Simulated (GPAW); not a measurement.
# GaN: convergence and level of theory in optics

Aim: to see which settings the spectrum of GaN depends on, and what each costs.

Calculated with GPAW 26.7.0; DFT, PBE, plane-wave PAW (GPAW data sets), scalar-relativistic, RPA, optical limit.

**1. The starting structure**

It takes space group F-43m (No. 216, cubic). The conventional cell has a = 4.507 Å, b = 4.507 Å, c = 4.507 Å, α = 90.00°, β = 90.00°, γ = 90.00°. Ga has 4 N at 1.95 Å nearest. N has 4 Ga at 1.95 Å nearest. Farther neighbours and most contacts between anions are not listed.

As a file:

```cif
data_structure
_symmetry_space_group_name_H-M 'F-43m'
_symmetry_Int_Tables_number 216
_cell_length_a 4.5070
_cell_length_b 4.5070
_cell_length_c 4.5070
_cell_angle_alpha 90.000
_cell_angle_beta 90.000
_cell_angle_gamma 90.000
_cell_volume 91.55
loop_
_atom_site_label
_atom_site_type_symbol
_atom_site_symmetry_multiplicity
_atom_site_Wyckoff_symbol
_atom_site_fract_x
_atom_site_fract_y
_atom_site_fract_z
_atom_site_occupancy
Ga1 Ga 4 a 0.00000 0.00000 0.00000 1
N1 N 4 d 0.25000 0.25000 0.75000 1
```

**2. Bands for the response**

The response needs many more empty bands than the density does.

This step: DFT, PBE, plane-wave PAW (GPAW data sets), scalar-relativistic, bands at fixed density (GPAW 26.7.0).

nscf.py

```python
from ase.dft.bandgap import bandgap
from gpaw import GPAW, FermiDirac

calc = GPAW('gs.gpw').fixed_density(kpts={'size': (16, 16, 16), 'gamma': True}, nbands=26, convergence={'bands': 20},
                                    occupations=FermiDirac(0.001), txt='nscf.txt')
print('gap (eV)', bandgap(calc, output=None)[0])
print('direct gap (eV)', bandgap(calc, direct=True, output=None)[0])
print('top band over the Fermi level (eV)', min(calc.get_eigenvalues(kpt=k)[19] for k in range(len(calc.get_ibz_k_points()))) - calc.get_fermi_level())
calc.write('full.gpw', mode='all')
```

On the command line:

```
$ OMP_NUM_THREADS=1 python nscf.py
```

Numbers of over 12 decimals in the logs are rounded to 6 here.

What it wrote:

```text
Diagonalizing LCAO Hamiltonian
Converting LCAO to pw mode
convergence criteria:
- Maximum integral of absolute [eigenst]ate change: 4e-08 eV^2 / valence electron
maximum number of iterations: 150

SCF iterations
|iter     |      energy | eigst |  dens |
|iter:   1||             | +3.26 |       |
|iter:   2||             | +1.28 |       |
|iter:   3||             | -1.49 |       |
|iter:   4||             | -3.52 |       |
|iter:   5||             | -5.84 |       |
|iter:   6||             | -7.09 |       |
|iter:   7||             | -8.04c|       |
SCF steps: 7
  __  _  _
 | _ |_)|_||  |
 |__||  | ||/\| - 26.7.0

Versions:
  Python: 3.12.14
  ASE:    3.29.0
  Numpy:  2.5.5
  Scipy:  1.18.1
  Libxc:  7.0.0

Input parameters:
  mode=PW(ecut=550.0),
  convergence={'bands': 20},
  gpts=array([18, 18, 18]),
  kpts=MonkhorstPack(size=(16, 16, 16), gamma=True),
  maxiter=150,
  nbands=26,
  occupations=Occupations(name='fermi-dirac', width=0.001, fixmagmom=False),
  parallel={},
  xc=XC(name='PBE')

--- standard output ---
gap (eV) 1.763549
direct gap (eV) 1.763549
top band over the Fermi level (eV) 32.142831
```

Run time: 30 s. Hardware: 1 thread of Arm Neoverse V2, shared host; peak memory 0.19 GiB.

This step gave:

| Item | Value |
| --- | --- |
| gap on the k-mesh | 1.764 eV |
| direct gap on the mesh | 1.764 eV |

**3. Dielectric function, RPA**

Transitions between filled and empty bands, summed over the zone, give the optical response, so mesh, band count and broadening shape it.

The induced potential is part of this response.

This step: DFT, PBE, plane-wave PAW (GPAW data sets), scalar-relativistic, RPA, optical limit (GPAW 26.7.0).

df.py

```python
from gpaw.response.df import DielectricFunction

df = DielectricFunction('full.gpw', frequencies={'type': 'nonlinear', 'domega0': 0.03, 'omega2': 8},
                        ecut=70,
                        eta=0.12,
                        nbands=20,
                        txt='df.txt')
for direction in ['x']:
    df.get_dielectric_function(xc='RPA', direction=direction, filename=f'df_{direction}.csv')
```

On the command line:

```
$ OMP_NUM_THREADS=1 python df.py
```

What it wrote:

```text
Using integrator: PointIntegrator
NonLinearFrequencyDescriptor(from 0.000 to 54.352 eV, 476 points)
Nonperiodic BCs:  [False False False]
Using integrator: PointIntegrator
NonLinearFrequencyDescriptor(from 0.000 to 54.352 eV, 476 points)
Nonperiodic BCs:  [False False False]

Calculating chi0 body with:
    Ground state adapter containing:
    Number of spins: 1
    Number of kpoints: 4096
    Number of irreducible kpoints: 145
    Number of completely occupied states: 4
    Number of partially occupied states: 4

    Linear response parametrization:
    q_c: [0.0, 0.0, 0.0]
[...]
Calculating chi0 optical extensions with:
    Ground state adapter containing:
    Number of spins: 1
    Number of kpoints: 4096
    Number of irreducible kpoints: 145
    Number of completely occupied states: 4
    Number of partially occupied states: 4

    Linear response parametrization:
    Number of frequency points: 476
    Planewave cutoff: 70.0
    Number of bands: 20
    Number of planewaves: 27
    Broadening (eta): 0.12
Integrating chi0 head and wings.

Symmetries of q_c:
    Direct symmetries (Uq -> q): 24
    Indirect symmetries (TUq -> q): 24
In total 48 allowed symmetries.

145 groups of equivalent kpoints. 96.4599609375% reduction.

Integral kind: spectral function wings
```

Elapsed: 5 s, on 1 thread; peak memory 0.21 GiB.

Read-outs, printed or worked out from the files:

```
electronic dielectric constant ε∞, mean over x, y and z (by symmetry where fewer were run) : 5.649
main peak of Im epsilon, first axis                                                        : 7.325 eV
```

Values under the direct gap are tails of Lorentzian lines. Im ε, E ∥ x against photon energy; read off at these points:

```
photon energy (eV)  Im ε, E ∥ x
             0.000            0
             0.250       0.0106
             0.500       0.0222
             0.750       0.0361
             1.000       0.0552
             1.250       0.0876
             1.500        0.174
             1.750        0.586
             2.000        0.489
             2.250         1.57
             2.500         1.22
             2.750         1.37
             3.000         1.67
             3.139         2.31
             3.250         1.97
             3.500         1.51
             3.750         1.79
             4.000         2.30
             4.250         2.03
             4.500         2.39
             4.750         2.31
             5.000         2.81
             5.250         3.48
             5.500         3.54
             5.750         4.95
             6.000         5.73
             6.250         5.80
             6.500         7.71
             6.548         7.90
             6.750         7.12
             7.000         6.95
             7.250         8.05
             7.323         8.21
             7.500         8.19
             7.750         6.00
             8.000         5.17
             8.250         4.15
             8.500         3.58
             8.750         3.51
             9.000         4.87
             9.218         5.85
             9.250         5.80
             9.500         5.63
             9.750         5.57
            10.000         5.14
            10.250         4.13
            10.500         4.20
            10.750         3.92
            11.000         3.85
            11.250         4.14
            11.500         5.09
            11.750         5.69
            11.788         5.76
            12.000         5.39
            12.250         4.18
            12.500         4.28
            12.750         4.03
            13.000         2.77
            13.250         2.42
            13.500         2.55
            13.750         2.39
```

The most distinct maxima of the Im ε, E ∥ x lie at 6.55, 7.32, 9.22 and 11.79 eV, the highest at 7.32 eV. 

**4. ALDA kernel with scissors of 2 eV**

ALDA on top of RPA lets exchange and correlation respond too.

This step: DFT, PBE, plane-wave PAW (GPAW data sets), scalar-relativistic, linear-response TDDFT with the ALDA kernel, optical limit (GPAW 26.7.0).

Edit df.py of step 3 so:

```diff
@@ -6,4 +6,5 @@
                         nbands=20,
+                        eshift=2,
                         txt='df.txt')
 for direction in ['x']:
-    df.get_dielectric_function(xc='RPA', direction=direction, filename=f'df_{direction}.csv')
+    df.get_dielectric_function(xc='ALDA', direction=direction, filename=f'df_{direction}.csv')
```

On the command line:

```
$ OMP_NUM_THREADS=1 python df.py
```

What it wrote:

```text
Using integrator: PointIntegrator
NonLinearFrequencyDescriptor(from 0.000 to 54.352 eV, 476 points)
Nonperiodic BCs:  [False False False]
Using integrator: PointIntegrator
NonLinearFrequencyDescriptor(from 0.000 to 54.352 eV, 476 points)
Nonperiodic BCs:  [False False False]

Calculating chi0 body with:
    Ground state adapter containing:
    Number of spins: 1
    Number of kpoints: 4096
    Number of irreducible kpoints: 145
    Number of completely occupied states: 4
    Number of partially occupied states: 4

    Linear response parametrization:
    q_c: [0.0, 0.0, 0.0]
[...]
Calculating chi0 optical extensions with:
    Ground state adapter containing:
    Number of spins: 1
    Number of kpoints: 4096
    Number of irreducible kpoints: 145
    Number of completely occupied states: 4
    Number of partially occupied states: 4

    Linear response parametrization:
    Number of frequency points: 476
    Planewave cutoff: 70.0
    Number of bands: 20
    Number of planewaves: 27
    Broadening (eta): 0.12
Integrating chi0 head and wings.

Symmetries of q_c:
    Direct symmetries (Uq -> q): 24
    Indirect symmetries (TUq -> q): 24
In total 48 allowed symmetries.

145 groups of equivalent kpoints. 96.4599609375% reduction.

Integral kind: spectral function wings
```

Wall time 5.7 s (1 thread); peak memory 0.4 GiB.

Numbers from this step:

```
electronic dielectric constant ε∞, mean over x, y and z (by symmetry where fewer were run) : 4.732
main peak of Im epsilon, first axis                                                        : 8.528 eV
```

The runs together. Im ε against photon energy; read off at these points:

```
photon energy (eV)  base run  ALDA kernel with scissors of 2 eV
             0.000         0                                  0
             0.250    0.0106                            0.00330
             0.500    0.0222                            0.00666
             0.750    0.0361                             0.0102
             1.000    0.0552                             0.0138
             1.250    0.0876                             0.0178
             1.500     0.174                             0.0223
             1.750     0.586                             0.0273
             2.000     0.489                             0.0332
             2.250      1.57                             0.0402
             2.500      1.22                             0.0492
             2.750      1.37                             0.0613
             3.000      1.67                             0.0793
             3.139      2.31                             0.0944
             3.250      1.97                              0.112
             3.500      1.51                              0.201
             3.750      1.79                              0.630
             4.000      2.30                              0.536
             4.250      2.03                               1.68
             4.500      2.39                               1.31
             4.750      2.31                               1.49
             5.000      2.81                               1.83
             5.250      3.48                               2.12
             5.500      3.54                               1.63
             5.750      4.95                               2.01
             6.000      5.73                               2.54
             6.250      5.80                               2.26
             6.500      7.71                               2.71
             6.548      7.90                               2.76
             6.750      7.12                               2.61
             7.000      6.95                               3.21
             7.250      8.05                               3.95
             7.323      8.21                               3.92
             7.500      8.19                               4.03
             7.750      6.00                               5.78
             8.000      5.17                               6.44
             8.250      4.15                               6.63
             8.500      3.58                               8.58
             8.750      3.51                               7.64
             9.000      4.87                               7.33
             9.218      5.85                               8.20
             9.250      5.80                               8.26
             9.500      5.63                               7.91
             9.750      5.57                               5.69
            10.000      5.14                               5.01
            10.250      4.13                               3.96
            10.500      4.20                               3.42
            10.750      3.92                               3.58
            11.000      3.85                               5.17
            11.177      4.00                               6.25
            11.250      4.14                               6.15
            11.500      5.09                               5.91
            11.750      5.69                               5.80
            11.788      5.76                               5.84
            12.000      5.39                               5.21
            12.250      4.18                               4.20
            12.500      4.28                               4.30
            12.750      4.03                               4.00
            13.000      2.77                               4.03
            13.250      2.42                               4.43
            13.500      2.55                               5.41
            13.750      2.39                               5.91
```

ε∞ goes from 5.65 to 4.73 and the main peak, at 7.33 eV before, now lies at 8.53 eV, at about the same cost with the bands' step included (this step alone took 5.7 s, against 5 s). Kernel and scissors change together here, so their effects are mixed.

**5. Outcome**

```
electronic dielectric constant ε∞, mean over x, y and z (by symmetry where fewer were run) (RPA) : 5.65
main peak of Im epsilon, first axis                                                              : 7.33 eV
```

**Reading.** ε∞ moves in “ALDA kernel with scissors of 2 eV” (-16 %). On the mesh the gap is 1.76 eV and the least direct gap 1.76 eV. In the base spectrum excitons and phonon-assisted transitions are missing; PBE gaps are as a rule too small, which pulls the onset down and ε∞ up. The sum runs over mesh points, so small or evenly spaced maxima can still be ripples of the mesh.

[Machine, clock and banner lines and Python warnings are left out of the logs.]

[Logs are printed without paths, hosts, clocks, repeated set-up lines and the standing remarks that a program may print on its own settings, such as how far it seeks lower states.]

[Hosts, paths, dates, database ids (printed as entryN), source tags and the programs' standing remarks are cut or masked in the printed files.]
